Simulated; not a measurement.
# GaN (F-43m): V_Ga, q = −1

How does the lattice of GaN (F-43m) respond to V_Ga at charge −1, and which states lie at the filling edge? The model is a cell of 54 host atoms with 1 Ga taken out.

Calculated with an electronic-structure code; plane-wave PAW DFT, r2SCAN and HSE06; relaxation and single points of a defect supercell at fixed charge in a uniform background.

This is a report of a sequence of runs, with most program output left out.

## 1. The starting structure

The cell holds 53 atoms: 26 Ga and 27 N. Its edges and angles: a = 9.542 Å, b = 9.542 Å, c = 9.542 Å, α = 60.0°, β = 60.0°, γ = 60.0°. It derives from GaN (space group F-43m). Nearest the centre at fractional (0.333, 0.667, 0.667): N34 at 1.95 Å, N30 at 1.95 Å, N18 at 1.95 Å, N35 at 1.95 Å, Ga17 at 3.18 Å, Ga5 at 3.18 Å, Ga13 at 3.18 Å, Ga23 at 3.18 Å. The cell carries charge −1.

As a file:

```xyz
53
Lattice="0.0000 6.7473 6.7473 6.7473 0.0000 6.7473 6.7473 6.7473 0.0000" Properties=species:S:1:pos:R:3 pbc="T T T"
Ga    0.0000    0.0000    0.0000
N     1.1245    1.1245    1.1245
Ga    2.2491    2.2491    0.0000
N     3.3736    3.3736    1.1245
Ga    4.4982    4.4982    0.0000
N     5.6227    5.6227    1.1245
Ga    2.2491    0.0000    2.2491
N     3.3736    1.1245    3.3736
Ga    4.4981    2.2491    2.2491
N     5.6228    3.3736    3.3736
Ga    6.7473    4.4982    2.2491
N     7.8719    5.6227    3.3736
Ga    4.4982    0.0000    4.4982
N     5.6227    1.1245    5.6227
Ga    6.7473    2.2491    4.4982
N     7.8719    3.3736    5.6227
Ga    8.9964    4.4982    4.4982
N    10.1209    5.6227    5.6227
Ga    0.0000    2.2491    2.2491
N     1.1245    3.3736    3.3736
Ga    2.2491    4.4981    2.2491
N     3.3736    5.6228    3.3736
Ga    4.4982    6.7473    2.2491
N     5.6227    7.8719    3.3736
Ga    2.2491    2.2491    4.4981
N     3.3736    3.3736    5.6228
Ga    4.4981    4.4981    4.4981
N     5.6228    5.6228    5.6228
Ga    6.7473    6.7473    4.4981
N     7.8719    7.8719    5.6228
Ga    4.4982    2.2491    6.7473
N     5.6227    3.3736    7.8719
Ga    6.7473    4.4981    6.7473
N     7.8719    5.6228    7.8719
N    10.1209    7.8719    7.8719
Ga    0.0000    4.4982    4.4982
N     1.1245    5.6227    5.6227
Ga    2.2491    6.7473    4.4982
N     3.3736    7.8719    5.6227
Ga    4.4982    8.9964    4.4982
N     5.6227   10.1209    5.6227
Ga    2.2491    4.4982    6.7473
N     3.3736    5.6227    7.8719
Ga    4.4981    6.7473    6.7473
N     5.6228    7.8719    7.8719
Ga    6.7473    8.9964    6.7473
N     7.8719   10.1209    7.8719
Ga    4.4982    4.4982    8.9964
N     5.6227    5.6227   10.1209
Ga    6.7473    6.7473    8.9964
N     7.8719    7.8719   10.1209
Ga    8.9964    8.9964    8.9964
N    10.1209   10.1209   10.1209
```

Known beforehand: the electronic dielectric constant, 6.00, and the static one, 10.56, computed on the host (DFPT, PBEsol).

The cell's shortest repeat is 9.5 Å.

The total moment is held at 2 μB.

## 2. Geometry, r2SCAN

Random displacements of about 0.05 Å break the site symmetry at the start, so that the relaxation can reach a distorted minimum if there is one. Forces are taken on a 2×2×2 shifted mesh. The cell holds 1 electron more than the neutral one, with a uniform background that keeps it neutral on the whole. The moment is locked at 2 μB to get this spin state; other moments, where tried, are runs of their own.

Input file qm1_M2.relax/input.yaml:

```yaml
crystal:
  lattice:
    - [0.0, 2.24909695, 2.24909695]
    - [2.24909695, 0.0, 2.24909695]
    - [2.24909695, 2.24909695, 0.0]
  atoms:
    - { symbol: Ga, position: [0.0, 0.0, 0.0] }
    - { symbol: "N", position: [0.25, 0.25, 0.25] }
  supercell: [3, 3, 3]
  defects: [{ vacancy: 34 }]
total_charge: -1
basis:
  ecutwfc: 500
  xc_grid: 2
hamiltonian:
  xc: r2scan
  pseudopotentials: { kind: paw, paw: { folder: soft_1 } }
kpoints:
  mp_grid: { grid: [2, 2, 2], shift: [0.5, 0.5, 0.5] }
magnetization:
  spin_polarized: true
  initial_magnetization: 2
  spin_locking: { lock_magnetization: hard }
scf:
  occupations: { method: fixed }
  max_iter: 60
output:
  forces: true
  charged_corrections:
    epsilon: 6.0
    static_epsilon: 10.56
    defect_position: [0.333333, 0.666667, 0.666667]
relax:
  f_tol: 0.02
  max_steps: 60
  random_displacement: { amplitude: 0.05, seed: 1286 }
checkpoint:
  write: "../qm1_M2.relax.run"
  compress: false
  write_wavefunctions: true
  write_every: 100000
```

On the command line:

```sh
$ dft run input.yaml --threads 32 --pin off --max-ram 84787MiB --backend cuda --events-out ev --progress --plain --runs-dir out --max-vram 78GiB
```

It took 16 s on 1 × NVIDIA GB200 with 32 threads of Arm Neoverse V2, shared host; peak memory 3.4 GiB.

The steps of the relaxation:

```
step  energy less that of the first step (eV)  largest force component (eV/Å)
   1                                   0.0000                          1.9094
   2                                  -1.4859                          1.0198
   3                                  -1.9437                          0.0384
   4                                  -1.9437                          0.0394
   5                                  -1.9445                          0.0456
   6                                  -1.9448                          0.0362
   7                                  -1.9449                          0.0296
   8                                  -1.9450                          0.0026
   9                                  -1.9450                          0.0026
```

The atoms that moved most (Å, from the sites as typed, ahead of the random displacement, the mean shift of all atoms taken out):

```
atom      dx      dy      dz  length
 N34  -0.092  -0.092   0.091   0.159
 N30  -0.092   0.091  -0.092   0.158
 N18   0.090  -0.092  -0.092   0.158
 N35   0.090   0.090   0.090   0.155
Ga23  -0.018   0.001  -0.018   0.025
Ga52   0.001  -0.018  -0.018   0.025
Ga31  -0.018  -0.018   0.001   0.025
Ga13  -0.015   0.004   0.016   0.023
```

The largest force component ends at 0.0026 eV/Å, within the tolerance of 0.02 eV/Å. The energy fell by 1.95 eV, counted from the randomly displaced start.

Neighbours of the ideal centre at the end:

```
atom  distance (Å)
 N35         2.102
 N18         2.103
 N30         2.104
 N34         2.112
Ga31         3.151
Ga13         3.153
Ga25         3.154
Ga23         3.156
Ga52         3.157
 Ga5         3.158
Ga46         3.159
Ga17         3.160
Ga29         3.161
Ga21         3.163
Ga50         3.164
Ga33         3.166
```

## 3. Single point

This run also reports how far each state near the gap is spread, and the spin density at the nuclei.

Input file qm1_M2.semi/input.yaml:

```yaml
crystal:
  checkpoint: "../qm1_M2.relax.run"
  host: checkpoint
total_charge: -1
basis:
  ecutwfc: 500
  xc_grid: 2
hamiltonian:
  xc: r2scan
  pseudopotentials: { kind: paw, paw: { folder: soft_1 } }
kpoints:
  mp_grid: { grid: [2, 2, 2], shift: [0.5, 0.5, 0.5] }
magnetization:
  spin_polarized: true
  initial_magnetization: 2
  spin_locking: { lock_magnetization: hard }
scf:
  occupations: { method: fermi_dirac, width: 0.01 }
  max_iter: 60
output:
  forces: true
  charged_corrections:
    epsilon: 6.0
    static_epsilon: 10.56
    defect_position: [0.333333, 0.666667, 0.666667]
  eigenvalues: true
  eigenstates: { localisation: true }
  efg: {}
checkpoint:
  read: "../qm1_M2.relax.run"
  write: "../qm1_M2.semi.run"
  compress: false
  write_wavefunctions: false
  write_every: 100000
```

Wall time 5.2 s (1 × NVIDIA GB200 with 32 threads); peak memory 2.8 GiB.

From eigenstates.tsv, first k-point; energies on the run's zero. The participation number counts the atoms that a state is spread over, of 53; bands count from 0.

```
spin  band  energy (eV)  occupation  participation  largest share on  share
down   230        8.400        1.00            8.2               N18   0.18
down   231        8.447        1.00           28.9               N35   0.08
down   232        8.447        1.00           28.9               N35   0.08
down   233        8.806        1.00           31.7               N35   0.05
down   234        8.806        1.00           31.7               N35   0.05
down   235        9.833        1.00            3.1               N35   0.55
down   236       10.144        0.00            4.0               N18   0.45
down   237       10.145        0.00            4.0               N34   0.38
down   238       11.950        0.00           51.4               N10   0.02
down   239       13.653        0.00           50.7              Ga36   0.03
down   240       13.742        0.00           48.5              Ga27   0.03
  up   232        8.336        1.00           28.0               N28   0.07
  up   233        8.605        1.00           19.5               N34   0.13
  up   234        8.605        1.00           19.5               N18   0.16
  up   235        8.694        1.00            4.1               N35   0.47
  up   236        8.988        1.00           16.5               N34   0.15
  up   237        8.988        1.00           16.5               N18   0.18
  up   238       11.894        0.00           51.5               N10   0.02
  up   239       13.619        0.00           51.3              Ga36   0.03
  up   240       13.722        0.00           46.2               Ga9   0.03
  up   241       13.739        0.00           48.5              Ga27   0.03
  up   242       13.739        0.00           48.5              Ga15   0.03
```

Under r2SCAN at the first k-point of a 2×2×2 shifted mesh, the highest filled state is spin down, spread over 3 of 53 atoms, and the lowest empty one, 0.31 eV above it, is spin down, spread over 4 of 53 atoms.

The largest moments in the atoms' spheres: N34 0.34, N30 0.34, N18 0.34, N35 0.30, N20 0.06, N49 0.06 μB.

Isotropic hyperfine couplings from the contact spin densities (Fermi contact term with core polarisation, no dipolar part), the largest:

```
atom  isotope  distance from the centre (Å)  contact spin density (e/Å³)  A (MHz)
Ga21     69Ga                          3.16                       -0.637    -50.8
Ga50     69Ga                          3.16                       -0.637    -50.8
Ga46     69Ga                          3.16                       -0.636    -50.7
Ga25     69Ga                          3.15                       -0.636    -50.7
 Ga5     69Ga                          3.16                       -0.636    -50.7
Ga13     69Ga                          3.15                       -0.636    -50.7
Ga33     69Ga                          3.17                       -0.601    -47.9
Ga29     69Ga                          3.16                       -0.601    -47.9
Ga17     69Ga                          3.16                       -0.601    -47.9
Ga31     69Ga                          3.15                       -0.543    -43.3
```

## 4. Single point, HSE06

Exact exchange opens the gap and lessens the self-interaction that spreads bound carriers; this run is a single point, since a relaxation would cost many times more. This run also reports how far each state near the gap is spread, and the spin density at the nuclei.

qm1_M2.hybm/input.yaml, as its differences from qm1_M2.semi/input.yaml of step 3:

```diff
@@ -5,6 +5,6 @@
 basis:
-  ecutwfc: 500
+  ecutwfc: 420
   xc_grid: 2
 hamiltonian:
-  xc: r2scan
+  xc: hse06
   pseudopotentials: { kind: paw, paw: { folder: soft_1 } }
@@ -29,4 +29,3 @@
 checkpoint:
-  read: "../qm1_M2.relax.run"
-  write: "../qm1_M2.semi.run"
+  write: "../qm1_M2.hybm.run"
   compress: false
```

Run time: 39 s. Hardware: 1 × NVIDIA GB200 with 32 threads; peak memory 4 GiB; 4.6 min of CPU time.

Under HSE06 at a 2×2×2 shifted mesh the largest force component on this structure is 0.07 eV/Å.

Under HSE06 at the first k-point of a 2×2×2 shifted mesh, the highest filled state is spin down, spread over 3 of 53 atoms, and the lowest empty one, 0.46 eV above it, is spin down, spread over 4 of 53 atoms.

The largest moments in the atoms' spheres: N34 0.36, N30 0.36, N18 0.36, N35 0.29, N49 0.06, N20 0.06 μB.

Isotropic hyperfine couplings from the contact spin densities (Fermi contact term with core polarisation, no dipolar part), the largest:

```
atom  isotope  distance from the centre (Å)  contact spin density (e/Å³)  A (MHz)
Ga50     69Ga                          3.16                       -0.662    -52.8
Ga46     69Ga                          3.16                       -0.662    -52.8
Ga21     69Ga                          3.16                       -0.662    -52.8
Ga25     69Ga                          3.15                       -0.662    -52.7
 Ga5     69Ga                          3.16                       -0.661    -52.7
```

From the caveats of place-levels on the HSE06 run of this state at a 2×2×2 shifted mesh, each cut to its opening words:

- charge −1 (2 μB): how wide its charge is, is not read beside other atoms or cores, and a band state would take no correction
- charge −1 (2 μB): its alignment with the host at atomic sites is doubtful: the mean over the far sites moves by +0.0987 eV from their farther parts to their nearer, more than [...]
- charge −1 (2 μB): it set out from the moments of a save, which an earlier run chose
- charge −1 (2 μB): flagged: stability check not made

## 5. Results

| Quantity | Value |
| --- | --- |
| charge | −1 |
| total moment | 2.00 μB, locked in the input |
| energy gained in the first finished relaxation of this state as set up | 1.95 eV, from the randomly displaced start |
| largest displacement from the ideal sites (r2SCAN) | 0.16 Å |
| atoms nearest to the centre (r2SCAN) | N 2.10, N 2.10, N 2.10, N 2.11, Ga 3.15, Ga 3.15, Ga 3.15, Ga 3.16, Ga 3.16, Ga 3.16, Ga 3.16, Ga 3.16, Ga 3.16, Ga 3.16 Å |
| correction by place-levels, image charge and alignment (HSE06) | 0.67 eV |
| highest filled state at the first k-point (r2SCAN, 2×2×2 shifted mesh) | spin down, spread over 3 of 53 atoms |
| lowest empty state at the first k-point (r2SCAN, 2×2×2 shifted mesh) | 0.31 eV above it, spin down, spread over 4 of 53 atoms |
| largest moment in an atom's sphere (r2SCAN, 2×2×2 shifted mesh) | 0.34 μB on N34, 2.1 Å from the centre; 2 others come within a tenth of that |
| largest contact hyperfine coupling (r2SCAN, 2×2×2 shifted mesh) | -51 MHz (69Ga, Ga21) |
| highest filled state at the first k-point (HSE06, 2×2×2 shifted mesh) | spin down, spread over 3 of 53 atoms |
| lowest empty state at the first k-point (HSE06, 2×2×2 shifted mesh) | 0.46 eV above it, spin down, spread over 4 of 53 atoms |
| largest moment in an atom's sphere (HSE06, 2×2×2 shifted mesh) | 0.36 μB on N34, 2.1 Å from the centre; 2 others come within a tenth of that |
| largest contact hyperfine coupling (HSE06, 2×2×2 shifted mesh) | -53 MHz (69Ga, Ga50) |

At charge −1 the cell relaxes by 1.95 eV from its start (a figure that depends in part on that start) in its first finished relaxation; after the last one (r2SCAN) atoms stand up to 0.16 Å from the ideal sites; at the first k-point (r2SCAN, 2×2×2 shifted mesh) the highest filled state is spread over 3 of 53 atoms and the lowest empty one lies 0.31 eV above it. place-levels (HSE06) holds charge −1 at 2 μB (lowest) and 0 μB (1.03 eV over the lowest), and puts (0/−1) at 1.55 eV and (−1/−2) at 2.07 eV above the valence top, with a gap of 3.00 eV. The energy fell by 1.945 eV from the randomly displaced start; against the sites as typed, N34 ends farthest off, by 0.16 Å, once the mean shift is taken out. Keep in mind (r2SCAN results): r2SCAN makes the gap too small and tends to spread out bound carriers.

[Logs are printed without paths, hosts, clocks, repeated set-up lines and the standing remarks that a program may print on its own settings, such as how far it seeks lower states.]

[Hosts, paths, dates, database ids (printed as entryN), source tags and the programs' standing remarks are cut or masked in the printed files.]

[A defect's name tells the site on which it was built; relaxed atoms can leave that site.]

[For some hosts the program warned that the k-mesh of the response run may be too coarse for force constants and the static dielectric constant; such warnings are not shown here.]
